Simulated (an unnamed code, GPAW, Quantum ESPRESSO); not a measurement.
# Bilayer H-WS2: surface electronic structure, part 4 of 9

How far below the vacuum do the levels of bilayer H-WS2 lie, and where along the normal do they sit?

From the literature, measured:
- Band energy, interlayer splitting of the top valence bands at Gamma in bilayer WS2: 0.66 eV (nanoARPES, EDC fit; CVD bilayer WS2 on bilayer graphene/SiC; 300 K; Spectrum from mixed area containing both bilayer and single-layer WS2). “Nanoscale mapping of quasiparticle band alignment”, 2019, pmc:6650412.
- Band energy, bright A exciton (X0) minus spin-forbidden dark exciton (D1) energy splitting; dark state lies lower: 37 meV (photoluminescence with high and low numerical aperture objectives; exfoliated bilayer encapsulated in hBN; 4 K; Bright-dark exciton splitting from PL lines, includes exciton binding and exchange differences, not a bare band splitting; hBN-encapsulated bilayer). “Quantum interference between dark-excitons and zone-edged acoustic phonons in few-layer WS2”, 2023, pmc:9816112.
- Band energy, direct minus indirect gap in bilayer: 300 meV (photoluminescence; exfoliated bilayer from CVT-grown crystal; Difference of direct and indirect PL emission peaks; exciton binding and phonon energies not removed). “Evolution of Electronic Structure in Atomically Thin Sheets of WS2 and WSe2”, 2012, arxiv:1212.5415.

unnamed code, Quantum ESPRESSO 7.5 and GPAW 26.7.0; DFT, PBEsol, plane-wave PAW, default files, scalar-relativistic (the session's first sound run).

So far, gap on the k-mesh (eV): step 2 (relaxing the atoms, PBEsol) 1.19; step 3 (bands by layer, PBEsol) 1.19; step 4 (with spin–orbit coupling, PBEsol spin-orbit) 1.06.

## 6. Quantum ESPRESSO: self-consistent run

This step: DFT, PBEsol, plane waves, ultrasoft GBRV pseudopotentials, scalar-relativistic (Quantum ESPRESSO 7.5).

System of this step: WS2. The cell holds 6 atoms: 4 S and 2 W. Cell: a = 3.122 Å, b = 3.122 Å, c = 24.294 Å, α = 90.0°, β = 90.0°, γ = 120.0°. It derives from WS2. How the cell was made: sheets cut from a layered crystal; 2 sheets. Regions: L1, 1 atom (1 S); L2, 1 atom (1 W); L3, 1 atom (1 S); rest, 3 atoms (2 S and 1 W). Vacuum lies along c.

The main run's cell is run in Quantum ESPRESSO, with other potentials, to see which digits hang on the program.

scf.in reads:

```
&control
  calculation = 'scf'
  prefix = 'pes'
  outdir = './tmp'
  pseudo_dir = './pp'
  tprnfor = .true.
/
&system
  ibrav = 0
  nat = 6
  ntyp = 2
  ecutwfc = 40.0
  ecutrho = 200.0
  occupations = 'smearing'
  nbnd = 34
  smearing = 'fd'
  degauss = 0.00147
/
&electrons
  conv_thr = 6e-09
  mixing_beta = 0.3
  electron_maxstep = 120
  mixing_mode = 'local-TF'
/
ATOMIC_SPECIES
S 32.0600 s_pbesol_v1.4.uspp.F.UPF
W 183.8400 w_pbesol_v1.2.uspp.F.UPF
CELL_PARAMETERS angstrom
 3.121859682 0.000000000 -0.000000000
 -1.560929841 2.703609792 0.000000000
 -0.000000000 0.000000000 24.293690333
ATOMIC_POSITIONS crystal
S 0.666666667 0.333333333 0.685085007
W 0.333333333 0.666666667 0.620350475
S 0.666666667 0.333333333 0.555794807
S -0.000000000 0.000000000 0.443727691
W 0.666666667 0.333333333 0.379095212
S -0.000000000 0.000000000 0.314399232
K_POINTS automatic
12 12 1 0 0 0
```

Started as:

```console
$ OMP_NUM_THREADS=1 mpirun -n 8 pw.x -nk 8 -in scf.in > scf.out
```

The program printed:

```text
Program PWSCF v.7.5 starts

     This program is part of the open-source Quantum ESPRESSO suite
     for quantum simulation of materials; please cite
         "P. Giannozzi et al., J. Phys.:Condens. Matter 21 395502 (2009);
         "P. Giannozzi et al., J. Phys.:Condens. Matter 29 465901 (2017);
         "P. Giannozzi et al., J. Chem. Phys. 152 154105 (2020);
          URL
     in publications or presentations arising from this work. More details at

     Parallel version (MPI & OpenMP), running on       8 processor cores
     Number of MPI processes:                 8
     Threads/MPI process:                     1

     MPI processes distributed on     1 nodes
     7323 MiB available memory on the printing compute node when the environment starts

     Current dimensions of program PWSCF are:
     Max number of different atomic species (ntypx) = 10
     Max number of k-points (npk) =  40000
     Max angular momentum in pseudopotentials (lmaxx) =  4
     Message from routine setup:
     using ibrav=0 with symmetry is DISCOURAGED, use correct ibrav instead

     K-points division:     npool     =       8
     Subspace diagonalization in iterative solution of the eigenvalue problem:
     a serial algorithm will be used

     G-vector sticks info
     --------------------
     sticks:   dense  smooth     PW     G-vecs:    dense   smooth      PW
     Sum         475     379    121                65961    47255    8191

     Using Slab Decomposition

     bravais-lattice index     =            0
     lattice parameter (alat)  =       5.8995  a.u.
     unit-cell volume          =    1383.7177 (a.u.)^3
     number of atoms/cell      =            6
     number of atomic types    =            2
     number of electrons       =        52.00
     number of Kohn-Sham states=           34
     kinetic-energy cutoff     =      40.0000  Ry
     charge density cutoff     =     200.0000  Ry
     scf convergence threshold =      6.0E-09
     mixing beta               =       0.3000
     number of iterations used =            8  local-TF  mixing
     Exchange-correlation= SLA  PW   PSX  PSC
                           (   1   4  10   8   0   0   0)

     celldm(1)=   5.899460  celldm(2)=   0.000000  celldm(3)=   0.000000
     celldm(4)=   0.000000  celldm(5)=   0.000000  celldm(6)=   0.000000

     crystal axes: (cart. coord. in units of alat)
               a(1) = (   1.000000   0.000000  -0.000000 )
               a(2) = (  -0.500000   0.866025   0.000000 )
               a(3) = (  -0.000000   0.000000   7.781801 )

     reciprocal axes: (cart. coord. in units 2 pi/alat)
               b(1) = (  1.000000  0.577350  0.000000 )
               b(2) = ( -0.000000  1.154701 -0.000000 )
               b(3) = (  0.000000  0.000000  0.128505 )

     PseudoPot. # 1 for S  read from file:
     ./pp/s_pbesol_v1.4.uspp.F.UPF
     Pseudo is Ultrasoft + core correction, Zval =  6.0
     Generated by new atomic code, or converted to UPF format
     Using radial grid of  907 points,  6 beta functions with:
                l(1) =   0
                l(2) =   0
                l(3) =   1
                l(4) =   1
                l(5) =   2
                l(6) =   2
     Q(r) pseudized with  8 coefficients,  rinner =    1.300   1.300   1.300
                                                       1.300   1.300

     PseudoPot. # 2 for W  read from file:
     ./pp/w_pbesol_v1.2.uspp.F.UPF
     Pseudo is Ultrasoft + core correction, Zval = 14.0
     Generated by new atomic code, or converted to UPF format
     Using radial grid of  923 points,  8 beta functions with:
                l(1) =   0
                l(2) =   0
                l(3) =   0
                l(4) =   1
                l(5) =   1
                l(6) =   2
                l(7) =   2
                l(8) =   3
     Q(r) pseudized with  6 coefficients,  rinner =    1.350   1.350   1.350
                                                       1.350   1.350   1.350
                                                       1.350

     atomic species   valence    mass     pseudopotential
     S                 6.00    32.06000     S ( 1.00)
     W                14.00   183.84000     W ( 1.00)

      6 Sym. Ops. (no inversion) found

   Cartesian axes

     site n.     atom                  positions (alat units)
         1        S      tau(   1) = (   0.5000000   0.2886751   5.3311951  )
         2        W      tau(   2) = (  -0.0000000   0.5773503   4.8274439  )
         3        S      tau(   3) = (   0.5000000   0.2886751   4.3250845  )
         4        S      tau(   4) = (  -0.0000000   0.0000000   3.4530005  )
         5        W      tau(   5) = (   0.5000000   0.2886751   2.9500434  )
         6        S      tau(   6) = (  -0.0000000   0.0000000   2.4465922  )

     number of k points=    19  Fermi-Dirac smearing, width (Ry)=  0.0015
                       cart. coord. in units 2pi/alat
        k(    1) = (   0.0000000   0.0000000   0.0000000), wk =   0.0138889
        k(    2) = (   0.0000000   0.0962250   0.0000000), wk =   0.0833333
        k(    3) = (   0.0000000   0.1924501   0.0000000), wk =   0.0833333
        k(    4) = (   0.0000000   0.2886751   0.0000000), wk =   0.0833333
        k(    5) = (   0.0000000   0.3849002   0.0000000), wk =   0.0833333
        k(    6) = (   0.0000000   0.4811252   0.0000000), wk =   0.0833333
        k(    7) = (   0.0000000  -0.5773503   0.0000000), wk =   0.0416667
        k(    8) = (   0.0833333   0.1443376   0.0000000), wk =   0.0833333
        k(    9) = (   0.0833333   0.2405626   0.0000000), wk =   0.1666667
        k(   10) = (   0.0833333   0.3367877   0.0000000), wk =   0.1666667
        k(   11) = (   0.0833333   0.4330127   0.0000000), wk =   0.1666667
        k(   12) = (   0.0833333   0.5292377   0.0000000), wk =   0.1666667
        k(   13) = (   0.1666667   0.2886751   0.0000000), wk =   0.0833333
        k(   14) = (   0.1666667   0.3849002   0.0000000), wk =   0.1666667
        k(   15) = (   0.1666667   0.4811252   0.0000000), wk =   0.1666667
        k(   16) = (   0.1666667   0.5773503   0.0000000), wk =   0.0833333
        k(   17) = (   0.2500000   0.4330127   0.0000000), wk =   0.0833333
        k(   18) = (   0.2500000   0.5292377   0.0000000), wk =   0.1666667
        k(   19) = (   0.3333333   0.5773503   0.0000000), wk =   0.0277778

     Dense  grid:    65961 G-vectors     FFT dimensions: (  27,  27, 216)

     Smooth grid:    47255 G-vectors     FFT dimensions: (  24,  24, 192)

[...]
total energy              =    -414.51618037 Ry
     estimated scf accuracy    <       0.00000179 Ry

     iteration # 14     ecut=    40.00 Ry     beta= 0.30
     Davidson diagonalization with overlap
     ethr =  3.45E-09,  avg # of iterations =  3.9

     negative rho (up, down):  1.342E-01 0.000E+00

     total energy              =    -414.51618049 Ry
     estimated scf accuracy    <       0.00000122 Ry

     iteration # 15     ecut=    40.00 Ry     beta= 0.30
     Davidson diagonalization with overlap
     ethr =  2.34E-09,  avg # of iterations =  1.2

     negative rho (up, down):  1.342E-01 0.000E+00

     total energy              =    -414.51618052 Ry
     estimated scf accuracy    <       0.00000068 Ry

     iteration # 16     ecut=    40.00 Ry     beta= 0.30
     Davidson diagonalization with overlap
     ethr =  1.31E-09,  avg # of iterations =  1.0

     negative rho (up, down):  1.342E-01 0.000E+00

     total energy              =    -414.51618042 Ry
     estimated scf accuracy    <       0.00000055 Ry

     iteration # 17     ecut=    40.00 Ry     beta= 0.30
     Davidson diagonalization with overlap
     ethr =  1.05E-09,  avg # of iterations =  2.0

     negative rho (up, down):  1.342E-01 0.000E+00

     total energy              =    -414.51618042 Ry
     estimated scf accuracy    <       0.00000024 Ry

     iteration # 18     ecut=    40.00 Ry     beta= 0.30
     Davidson diagonalization with overlap
     ethr =  4.60E-10,  avg # of iterations =  1.5

     negative rho (up, down):  1.342E-01 0.000E+00

     total energy              =    -414.51618043 Ry
     estimated scf accuracy    <       0.00000006 Ry

     iteration # 19     ecut=    40.00 Ry     beta= 0.30
     Davidson diagonalization with overlap
     ethr =  1.25E-10,  avg # of iterations =  2.5

     negative rho (up, down):  1.341E-01 0.000E+00

     total energy              =    -414.51618044 Ry
     estimated scf accuracy    <       0.00000001 Ry

     iteration # 20     ecut=    40.00 Ry     beta= 0.30
     Davidson diagonalization with overlap
     ethr =  2.52E-11,  avg # of iterations =  3.7

     negative rho (up, down):  1.341E-01 0.000E+00

     End of self-consistent calculation

          k = 0.0000 0.0000 0.0000 (  5823 PWs)   bands (ev):

   -70.9798 -70.8744 -35.2789 -35.1738 -35.0507 -35.0507 -34.9460 -34.9460
   -12.1979 -11.9494 -10.5520 -10.1544  -4.1117  -3.3011   0.0034   0.0724
     0.0724   0.1743   0.1743   1.3740   1.3740   1.3961   1.4822   1.4822
     2.5282   3.5580   5.9008   5.9008   6.0078   6.0078   6.1392   6.1392
     6.2451   6.2451

          k = 0.0000 0.0962 0.0000 (  5855 PWs)   bands (ev):

   -70.9783 -70.8729 -35.2739 -35.1688 -35.0794 -35.0575 -34.9747 -34.9528
   -12.0737 -11.8247 -10.4987 -10.1125  -3.9677  -3.1569  -0.2460  -0.2120
    -0.1415   0.1945   0.2973   0.7516   1.1763   1.2881   1.4574   1.8092
     2.5181   3.3552   5.8099   5.8337   5.9079   5.9396   6.0106   6.1215
     6.1743   6.3178

          k = 0.0000 0.1925 0.0000 (  5850 PWs)   bands (ev):

   -70.9742 -70.8689 -35.2596 -35.1564 -35.1545 -35.0752 -35.0517 -34.9705
   -11.7188 -11.4697 -10.3462  -9.9938  -3.5796  -2.7771  -0.9791  -0.8721
    -0.6928  -0.0193   0.5254   0.6301   0.7300   0.8399   1.3285   1.8174
     2.3695   2.7686   5.2529   5.6087   5.6704   5.8873   5.9087   6.1531
     6.6539   6.8363

          k = 0.0000 0.2887 0.0000 (  5898 PWs)   bands (ev):

   -70.9686 -70.8633 -35.2606 -35.2402 -35.1560 -35.1351 -35.0997 -34.9950
   -11.1861 -10.9427 -10.1191  -9.8209  -3.1487  -2.4844  -1.6851  -1.5697
    -1.2478  -0.8224   0.2139   0.3398   0.9827   1.0008   1.1040   1.5318
     1.9214   2.1017   5.0674   5.5068   5.6143   5.7366   6.2023   6.5851
     7.1304   7.3884

          k = 0.0000 0.3849 0.0000 (  5890 PWs)   bands (ev):

[...]
7.4373   7.7884

          k = 0.0000 0.4811 0.0000 (  5904 PWs)   bands (ev):

[...]
7.5770   8.0002

          k = 0.0000-0.5774 0.0000 (  5928 PWs)   bands (ev):

[...]
7.6124   8.0624

          k = 0.0833 0.1443 0.0000 (  5856 PWs)   bands (ev):

[...]
6.5862   6.7272

          k = 0.0833 0.2406 0.0000 (  5881 PWs)   bands (ev):

[...]
7.1621   7.3043

          k = 0.0833 0.3368 0.0000 (  5908 PWs)   bands (ev):

[...]
7.5688   7.7287

          k = 0.0833 0.4330 0.0000 (  5910 PWs)   bands (ev):

[...]
7.6426   7.8397

          k = 0.0833 0.5292 0.0000 (  5924 PWs)   bands (ev):

[...]
7.4697   7.7091

          k = 0.1667 0.2887 0.0000 (  5908 PWs)   bands (ev):

[...]
7.7038   7.8022

          k = 0.1667 0.3849 0.0000 (  5924 PWs)   bands (ev):

[...]
7.9697   8.0590

          k = 0.1667 0.4811 0.0000 (  5936 PWs)   bands (ev):

[...]
7.9014   8.1054

          k = 0.1667 0.5774 0.0000 (  5936 PWs)   bands (ev):

[...]
7.8358   8.0230

          k = 0.2500 0.4330 0.0000 (  5930 PWs)   bands (ev):

[...]
8.2974   8.3697

          k = 0.2500 0.5292 0.0000 (  5947 PWs)   bands (ev):

   -70.9555 -70.8501 -35.3921 -35.2875 -35.2685 -35.1939 -35.1639 -35.0888
    -9.5373  -9.4252  -9.3805  -9.2982  -3.0878  -2.9701  -2.9162  -2.8414
    -1.5877  -1.3659  -0.9540  -0.7579  -0.5390  -0.4063   0.5571   0.7660
     2.6383   2.7769   5.2681   5.4009   6.1819   6.3212   6.8386   7.1035
     8.4587   8.5687

          k = 0.3333 0.5774 0.0000 (  6000 PWs)   bands (ev):

   -70.9547 -70.8494 -35.3594 -35.3191 -35.2549 -35.2145 -35.1917 -35.0866
    -9.4157  -9.3502  -9.3217  -9.2402  -3.1503  -3.0604  -2.7135  -2.5649
    -1.7823  -1.7799  -1.1152  -0.9898  -0.4192  -0.3863   0.3884   0.6166
     2.9024   3.0327   4.9505   5.0529   6.0530   6.1652   7.1389   7.2507
     8.7815   8.7940

     the Fermi energy is     3.9831 ev

!    total energy              =    -414.51618044 Ry
     estimated scf accuracy    <          4.8E-09 Ry
     smearing contrib. (-TS)   =      -0.00000000 Ry
     internal energy E=F+TS    =    -414.51618044 Ry

     The total energy is F=E-TS. E is the sum of the following terms:
     one-electron contribution =   -2727.66160149 Ry
     hartree contribution      =    1370.07325413 Ry
     xc contribution           =    -115.80005831 Ry
     ewald contribution        =    1058.87222523 Ry

     convergence has been achieved in  20 iterations

     negative rho (up, down):  1.341E-01 0.000E+00

     Forces acting on atoms (cartesian axes, Ry/au):

     atom    1 type  1   force =     0.00000000    0.00000000    0.00449115
     atom    2 type  2   force =     0.00000000    0.00000000    0.00392188
     atom    3 type  1   force =     0.00000000   -0.00000000   -0.00015764
     atom    4 type  1   force =     0.00000000    0.00000000    0.00017874
     atom    5 type  2   force =     0.00000000    0.00000000   -0.00389454
     atom    6 type  1   force =     0.00000000    0.00000000   -0.00453959

     Total force =     0.008449     Total SCF correction =     0.000220

     XML data file, charge density, pseudopotentials, collected wavefunctions

     Called by init_run:

     Called by electrons:

     Called by c_bands:

     Called by *egterg:

     Called by h_psi:

     General routines

     Parallel routines

=------------------------------------------------------------------------------=
   JOB DONE.
=------------------------------------------------------------------------------=
```

This step gave:

```
free energy       : -5639.7799 eV
Fermi energy      : 3.983 eV
gap on the k-mesh : 1.191 eV
```

## 7. Quantum ESPRESSO: planar potential

pp.x writes the bare plus Hartree potential and average.x takes its planar mean, whose flat part in the vacuum is the vacuum level.

pp.in reads:

```
&inputpp
  prefix = 'pes'
  outdir = './tmp'
  filplot = 'v.dat'
  plot_num = 11
/
```

average.in reads:

```
1
v.dat
1.0
400
3
3.779
```

Started as:

```console
$ OMP_NUM_THREADS=1 pp.x -in pp.in > pp.out
$ OMP_NUM_THREADS=1 average.x < average.in > average.out
```

The program printed:

```text
[banner, memory and clock lines left out]
Program POST-PROC v.7.5 starts

          URL

     ./tmp/pes.save/

     IMPORTANT: XC functional enforced from input :
     Exchange-correlation= PBESOL
                           (   1   4  10   8   0   0   0)
     Any further DFT definition will be discarded
     Please, verify this is what you really want

     G-vector sticks info

     negative rho (up, down):  1.341E-01 0.000E+00

     Calling punch_plot, plot_num =  11
     Writing data to file  v.dat
     Message from routine chdens:
     namelist plot not found or invalid, exiting
```

The planar mean, electrostatic potential oscillates, so the rows of the table below give means over windows of 1.91 Å about each position, cut where the curve ends. Its maxima inside the range that stand out by 2 % of the span (Å: eV): 8.3: -7.48, 10.1: -7.51, 12.1: 3.32, 14.2: -7.44, 15.9: -7.35. Its minima: 7.7: -15.4, 9.2: -13.7, 10.8: -15.4, 13.5: -15.3, 15.1: -13.6, 16.6: -15.2.

From the Fermi level. The planar mean, electrostatic potential by z; means over each step:

z (Å), planar mean, electrostatic potential (eV) and a bar from the least value:
```
     0.95        4.7 ##############################
     2.86        4.7 ##############################
     4.77        4.6 ##############################
     6.68       -1.4 ###################
     8.59      -11.5 
    10.50      -10.3 ###
    12.41       -1.0 ####################
    14.32      -11.6 
    16.23      -10.8 ##
    18.14        3.2 ###########################
    20.05        4.7 ##############################
    21.96        4.7 ##############################
    23.87        4.7 ##############################
```

(Part 4 of 9 ends here.)

[Logs are printed without paths, hosts, clocks, repeated set-up lines and the standing remarks that a program may print on its own settings, such as how far it seeks lower states.]

[Hosts, paths, dates, database ids (printed as entryN), source tags and the programs' standing remarks are cut or masked in the printed files.]

[Maps of the electrostatic potential energy from the unnamed code leave out the sawtooth potential of an applied field or a dipole correction, so their vacuum need not be flat; work functions include it.]
